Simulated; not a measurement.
## Magnetic state of CaMn2Bi2 from several starts

Wanted: the moments of CaMn2Bi2 and the energy of each order that was tried.

Method: PBE; plane-wave spin-polarised DFT, collinear, default PAW files, self-consistent single point.

**Measured values to reproduce.**

For CaMn2Bi2, hexagonal Ce2SO2-type (from earlier work, 5 K), “Putative hybridization gap in CaMn2Bi2 under applied pressure” (2019, arxiv:1907.09984) quotes earlier work: moment (ordered Mn moment) 3.85 μB [literature value from an earlier report, quoted in the introduction alongside …].

Report form: the programs' logs are mostly left out.

In doubt: warnings of the run leave room for a lower electronic state (steps 2, 4, 5, 6, 7), so energies may not be the lowest and differences between runs may mislead.

## Step 1: The structure

The structure is trigonal, space group P-3m1 (No. 164). Conventional cell: a = 4.626 Å, b = 4.626 Å, c = 7.729 Å, α = 90.00°, β = 90.00°, γ = 120.00°. Ca has 6 Bi at 3.29 Å nearest. Nearest to Mn lie 4 Bi at 2.86 to 2.87 Å. Bi has 4 Mn at 2.86 to 2.87 Å and 3 Ca at 3.29 Å nearest. Farther neighbours are not listed.

## Step 2: Run 1 (ferro ++)

The first start has every moment pointing the same way.

The input, input.yaml:

```yaml
crystal:
  lattice:
    - [4.6263818529, 0.0, 0.0]
    - [-2.3131909265, 4.0065642123, 0.0]
    - [0.0, 0.0, 7.728792]
  atoms:
    - { symbol: Ca, position: [0.0, 0.0, 0.0] }
    - { symbol: Mn, position: [0.66666667, 0.33333333, 0.620735], spin: 3.5 }
    - { symbol: Mn, position: [0.33333333, 0.66666667, 0.379265], spin: 3.5 }
    - { symbol: Bi, position: [0.66666667, 0.33333333, 0.248809] }
    - { symbol: Bi, position: [0.33333333, 0.66666667, 0.751191] }
magnetization:
  spin_polarized: true
kpoints:
  mp_grid: { grid: [12, 12, 6] }
hamiltonian:
  xc: pbe
scf:
  occupations: { method: fermi_dirac, width: 0.15 }
checkpoint:
  write: ground.run
  compress: false
  write_wavefunctions: false
  write_every: 100000
```

Run with:

```
dft run input.yaml --threads 4 --pin off --max-ram 8192MiB --backend cpu --events-out ev --progress --plain --runs-dir out
```

Wall time 23 s (4 threads of Arm Neoverse V2, shared host); peak memory 1.1 GiB; 88 s of CPU time.

Site moment by atom:

```csv
atom,site moment (μB)
Ca1,0.05
Mn2,4.10
Mn3,4.10
Bi4,-0.03
Bi5,-0.03
```

The run ends ferromagnetic, with moments up to 4.10 μB.

## Step 3: Order 2, typed as antiferro +−

Opposed moments come next; the k mesh has the same density, so that energies compare.

input.yaml, the sections that differ from step 2:

```yaml
crystal:
  lattice:
    - [4.6263818529, 0.0, 0.0]
    - [-2.3131909265, 4.0065642123, 0.0]
    - [0.0, 0.0, 7.728792]
  atoms:
    - { symbol: Ca, position: [0.0, 0.0, 0.0] }
    - { symbol: Mn, position: [0.66666667, 0.33333333, 0.620735], spin: 3.5 }
    - { symbol: Mn, position: [0.33333333, 0.66666667, 0.379265], spin: -3.5 }
    - { symbol: Bi, position: [0.66666667, 0.33333333, 0.248809] }
    - { symbol: Bi, position: [0.33333333, 0.66666667, 0.751191] }
output:
  write_density: true
  write_potential: true
  elf: true
  volumetric_format: npy
# magnetization, kpoints, hamiltonian, scf, checkpoint: as in step 2
```

The job ended after 51 s (4 threads; peak memory 1.2 GiB; 3.4 min of CPU time).

Site moment by atom:

```csv
atom,site moment (μB)
Ca1,0.00
Mn2,4.09
Mn3,-4.09
Bi4,0.01
Bi5,-0.01
```

The run ends antiferromagnetic, with moments up to 4.09 μB, 79.8 meV an atom below the first run in free energy.

Spin density in the ac plane at fractional y = 0.333, with atoms of Mn and Bi within 0.2 Å of it.

Ten even steps from '0' (0.0 e/Å³) to '9' (6.8 e/Å³), each cell a mean:
```
00000000000000
00000000000000
00000000000000
00000000000000
00000000000000
00000000000000
00000000011000
00000000364100
00000001596100
00000000253100
00000000010000
00000000000000
00000000000000
00000000000000
00000000000000
00000000000000
00000000000000
00000000000000
00000000000000
00000000000000
00000000000000
00000000000000
00000000000000
```
Columns run along a (4.6 Å), rows up along c (7.7 Å). Atoms in or near the plane, at fractional coordinates: Mn at (0.67, 0.62), Bi at (0.67, 0.25).

Valence density in the ac plane at fractional y = 0.333, with atoms of Mn and Bi within 0.2 Å of it. It is the smooth field of the valence electrons, not physical close to the nuclei.

Ten steps, logarithmic in the rise over the least value, from '_' (0 e/Å³) to '@' (24 e/Å³), each cell a mean:
```
____________________________
____________________________
____________________________
____..______________________
__......____________________
..........____....::....____
__........__..::==++==::..__
____________..==##@@%%++::__
____________..++%%@@@@**::__
____________..==##%%##==..__
______________::--++==::..__
______________....::....____
______________..........____
____________......::::....__
____________..::--====::....
__________..::==++****==::..
__________..::++**####++--..
__________..::++**####++--..
__________..::==++****==::..
____________..::--==--::..__
______________..........____
____________________________
____________________________
```
Columns run along a (4.6 Å), rows up along c (7.7 Å). Atoms in or near the plane, at fractional coordinates: Mn at (0.67, 0.62), Bi at (0.67, 0.25).

ELF in the ac plane at fractional y = 0.333, with atoms of Mn and Bi within 0.2 Å of it. It is the smooth field of the valence electrons, not physical close to the nuclei.

Ten even steps from '_' (0.03) to '@' (0.88), each cell a mean:
```
______________..........____
..............__________....
==========--::..........::--
++******++++--::......::--==
++**++**++++==::......::--++
++++++++++++--..........::==
++++++++++==::..--++==::..--
==========--..--##%%%%==..::
--======--::..==%%@@@@++::::
::--------::..--##%%##==....
::::::::::::....--==--....::
::......::::::::::::..::::::
::......::--==============--
::......::==++++======++++==
--::....--==++============++
==::..::==++====::..::====++
++--::::==++==--....__--==++
++--::--++++==--....__--==++
++--::::==++++==--..::==++++
==..__..--++**++======++++**
..______..==++**++++++****==
__________..==++++++++++==::
____________..::--==----::__
```
Columns run along a (4.6 Å), rows up along c (7.7 Å). Atoms in or near the plane, at fractional coordinates: Mn at (0.67, 0.62), Bi at (0.67, 0.25).

## Step 4: Order 3, typed as antiferro q=(0,0,1/2) +−+−

Wavevectors q are in fractions of the reciprocal vectors of the first cell as typed.

The cell is doubled to 10 atoms to hold this order.

The input, input.yaml:

```yaml
crystal:
  lattice:
    - [4.6263818529, 0.0, 0.0]
    - [-2.3131909265, 4.0065642123, 0.0]
    - [0.0, 0.0, 15.457584]
  atoms:
    - { symbol: Ca, position: [0.0, 0.0, 0.0] }
    - { symbol: Ca, position: [0.0, 0.0, 0.5] }
    - { symbol: Mn, position: [0.66666667, 0.33333333, 0.3103675], spin: 3.5 }
    - { symbol: Mn, position: [0.66666667, 0.33333333, 0.8103675], spin: -3.5 }
    - { symbol: Mn, position: [0.33333333, 0.66666667, 0.1896325], spin: 3.5 }
    - { symbol: Mn, position: [0.33333333, 0.66666667, 0.6896325], spin: -3.5 }
    - { symbol: Bi, position: [0.66666667, 0.33333333, 0.1244045] }
    - { symbol: Bi, position: [0.66666667, 0.33333333, 0.6244045] }
    - { symbol: Bi, position: [0.33333333, 0.66666667, 0.3755955] }
    - { symbol: Bi, position: [0.33333333, 0.66666667, 0.8755955] }
magnetization:
  spin_polarized: true
kpoints:
  mp_grid: { grid: [12, 12, 3] }
hamiltonian:
  xc: pbe
scf:
  occupations: { method: fermi_dirac, width: 0.15 }
checkpoint:
  write: ground.run
  compress: false
  write_wavefunctions: false
  write_every: 100000
```

Run time: 37 s. Hardware: 4 threads; peak memory 2 GiB.

Site moment by atom:

```csv
atom,site moment (μB)
Ca1,0.00
Ca2,0.00
Mn3,4.09
Mn4,-4.09
Mn5,4.09
Mn6,-4.09
Bi7,-0.03
Bi8,0.03
Bi9,-0.03
Bi10,0.03
```

The run ends antiferromagnetic, with moments up to 4.09 μB, 4.33 meV an atom below the first run in free energy.

## Step 5: Run 4 (antiferro q=(0,1/2,0) +−−+)

The density is converged from the given moments; the state reached depends on that start.

This order needs a doubled cell of 10 atoms.

This run holds the same structure in another cell (b 4.626 → 9.253 Å, c 15.458 → 7.729 Å).

input.yaml, the sections that differ from step 4:

```yaml
crystal:
  lattice:
    - [4.6263818529, 0.0, 0.0]
    - [-4.626381853, 8.0131284246, 0.0]
    - [0.0, 0.0, 7.728792]
  atoms:
    - { symbol: Ca, position: [0.0, 0.0, 0.0] }
    - { symbol: Ca, position: [0.0, 0.5, 0.0] }
    - { symbol: Mn, position: [0.66666667, 0.166666665, 0.620735], spin: 3.5 }
    - { symbol: Mn, position: [0.66666667, 0.666666665, 0.620735], spin: -3.5 }
    - { symbol: Mn, position: [0.33333333, 0.333333335, 0.379265], spin: -3.5 }
    - { symbol: Mn, position: [0.33333333, 0.833333335, 0.379265], spin: 3.5 }
    - { symbol: Bi, position: [0.66666667, 0.166666665, 0.248809] }
    - { symbol: Bi, position: [0.66666667, 0.666666665, 0.248809] }
    - { symbol: Bi, position: [0.33333333, 0.333333335, 0.751191] }
    - { symbol: Bi, position: [0.33333333, 0.833333335, 0.751191] }
kpoints:
  mp_grid: { grid: [12, 6, 6] }
# magnetization, hamiltonian, scf, checkpoint: as in step 4
```

Run time: 91 s. Hardware: 4 threads; peak memory 3.9 GiB.

The run ends antiferromagnetic, with moments up to 4.07 μB, 65.8 meV an atom below the first run in free energy.

## Step 6: Start 5: antiferro q=(0,0,1/2) +−−+

A self-consistent run from these starting moments shows which magnetic state they lead to.

This order needs a doubled cell of 10 atoms.

The input, input.yaml:

```yaml
crystal:
  lattice:
    - [4.6263818529, 0.0, 0.0]
    - [-2.3131909265, 4.0065642123, 0.0]
    - [0.0, 0.0, 15.457584]
  atoms:
    - { symbol: Ca, position: [0.0, 0.0, 0.0] }
    - { symbol: Ca, position: [0.0, 0.0, 0.5] }
    - { symbol: Mn, position: [0.66666667, 0.33333333, 0.3103675], spin: 3.5 }
    - { symbol: Mn, position: [0.66666667, 0.33333333, 0.8103675], spin: -3.5 }
    - { symbol: Mn, position: [0.33333333, 0.66666667, 0.1896325], spin: -3.5 }
    - { symbol: Mn, position: [0.33333333, 0.66666667, 0.6896325], spin: 3.5 }
    - { symbol: Bi, position: [0.66666667, 0.33333333, 0.1244045] }
    - { symbol: Bi, position: [0.66666667, 0.33333333, 0.6244045] }
    - { symbol: Bi, position: [0.33333333, 0.66666667, 0.3755955] }
    - { symbol: Bi, position: [0.33333333, 0.66666667, 0.8755955] }
magnetization:
  spin_polarized: true
kpoints:
  mp_grid: { grid: [12, 12, 3] }
hamiltonian:
  xc: pbe
scf:
  occupations: { method: fermi_dirac, width: 0.15 }
checkpoint:
  write: ground.run
  compress: false
  write_wavefunctions: false
  write_every: 100000
```

Run time: 35 s. Hardware: 4 threads; peak memory 2 GiB; 2.3 min of CPU time.

The run ends antiferromagnetic, with moments up to 4.09 μB, 77.2 meV an atom below the first run in free energy.

## Step 7: Order 6, typed as antiferro q=(0,1/2,0) +−+−

This order needs a doubled cell of 10 atoms.

input.yaml, the sections that differ from step 6:

```yaml
crystal:
  lattice:
    - [4.6263818529, 0.0, 0.0]
    - [-4.626381853, 8.0131284246, 0.0]
    - [0.0, 0.0, 7.728792]
  atoms:
    - { symbol: Ca, position: [0.0, 0.0, 0.0] }
    - { symbol: Ca, position: [0.0, 0.5, 0.0] }
    - { symbol: Mn, position: [0.66666667, 0.166666665, 0.620735], spin: 3.5 }
    - { symbol: Mn, position: [0.66666667, 0.666666665, 0.620735], spin: -3.5 }
    - { symbol: Mn, position: [0.33333333, 0.333333335, 0.379265], spin: 3.5 }
    - { symbol: Mn, position: [0.33333333, 0.833333335, 0.379265], spin: -3.5 }
    - { symbol: Bi, position: [0.66666667, 0.166666665, 0.248809] }
    - { symbol: Bi, position: [0.66666667, 0.666666665, 0.248809] }
    - { symbol: Bi, position: [0.33333333, 0.333333335, 0.751191] }
    - { symbol: Bi, position: [0.33333333, 0.833333335, 0.751191] }
kpoints:
  mp_grid: { grid: [12, 6, 6] }
# magnetization, hamiltonian, scf, checkpoint: as in step 6
```

Wall time 94 s (4 threads); peak memory 3.9 GiB; 6.2 min of CPU time.

The run ends antiferromagnetic, with moments up to 4.08 μB, 43.7 meV an atom below the first run in free energy.

## Step 8: Energies of the orders

Lowest of the starts tried; no proof of the ground state. Ranking, by row:

```csv
typed order,final state,order kept,energy over the lowest (meV an atom),energy (meV a magnetic atom),largest moment (μB),net moment (μB a cell),atoms
antiferro +-,antiferromagnetic,yes,0,0,4.085,0,5
"antiferro q=(0,0,1/2) +--+",antiferromagnetic,yes,2.587,6.468,4.09,0,10
"antiferro q=(0,1/2,0) +--+",antiferromagnetic,yes,13.95,34.87,4.074,0,10
"antiferro q=(0,1/2,0) +-+-",antiferromagnetic,yes,36.05,90.13,4.079,0,10
"antiferro q=(0,0,1/2) +-+-",antiferromagnetic,yes,75.45,188.6,4.087,0,10
ferro ++,ferromagnetic,yes,79.79,199.5,4.099,8.849,5
```

## Step 9: Do the couplings give these energies?

Couplings from a run on the lowest state (constrained moments), the nearest shells, then any above a tenth of the largest J:

```csv
pair,distance (Å),mean J (meV),range within the shell (meV)
Mn–Mn,3.26,-28.5,0
Mn–Mn,4.63,-5.10,0
Mn–Mn,5.66,-0.713,0
Mn–Mn,6.44,-0.335,0
Mn–Mn,7.31,0.667,0
Mn–Mn,7.73,-0.428,0
Mn–Mn,7.93,-1.27,0
Mn–Mn,8.01,0.372,0
```

With E = −Σ J e·e over ordered pairs, summed pair by pair out to 11.79 Å, the orders cost (meV a magnetic atom):

```csv
typed order,self-consistent,from the couplings
antiferro +-,0.0,0.0
"antiferro q=(0,0,1/2) +--+",6.5,6.6
"antiferro q=(0,1/2,0) +--+",34.9,27.1
"antiferro q=(0,1/2,0) +-+-",90.1,71.0
"antiferro q=(0,0,1/2) +-+-",188.6,161.5
ferro ++,199.5,178.1
```

## Step 10: What came out

| Property | Result |
| --- | --- |
| lowest state found | antiferromagnetic (typed antiferro +−) |
| largest site moment in that state | 4.09 μB |
| net moment a cell in that state | 0 μB |
| next state | antiferromagnetic, 6.47 meV a magnetic atom higher |

In words: Of the runs that finished, the antiferromagnetic state from the start «antiferro +−» lies lowest, with moments up to 4.09 μB, 6.5 meV a magnetic atom below the next, another antiferromagnetic state. The moments on Mn change by no more than 1 % between the orders, so they keep their size. The couplings rank the orders as the self-consistent runs do; the largest miss is 27.2 meV, on an order at 189 meV. These are free energies at a smearing of 0.15 eV; extrapolated to zero width the step to the next state is 7.55 meV a magnetic atom.

What this leaves open: Only free energies at a smearing of 0.15 eV are compared; with states at the Fermi level the differences shift at zero width. Only 6 distinct collinear end states were compared; further patterns, canted and longer-period orders are not in the ranking. Computed site moments are spin alone, inside a sphere; measured ones hold the orbital part as well. The cell is a computed entry of a database, at its computed volume; whether it is the phase that this substance takes at low temperature was not checked, so the results belong to this structure alone.

Calculation against experiment:

```
        quantity  measured            PBE
moment (Mn) (μB)      3.85  4.09 (+6.1 %)
```

Measured values from arxiv:1907.09984 (2019).

How well it matches: The moment is off by +6.1 %. No cell relaxation is part of this session.

[Logs and program files are shortened in this print: banners, set-up blocks, solver, clock and traceback lines can be left out without a mark of their own.]

[Logs are printed without paths, hosts, clocks, repeated set-up lines and the standing remarks that a program may print on its own settings, such as how far it seeks lower states.]

[Hosts, paths, dates, database ids (printed as entryN), source tags and the programs' standing remarks are cut or masked in the printed files.]

[Where a cell is said to come from a database of computed structures, the database is the Materials Project.]
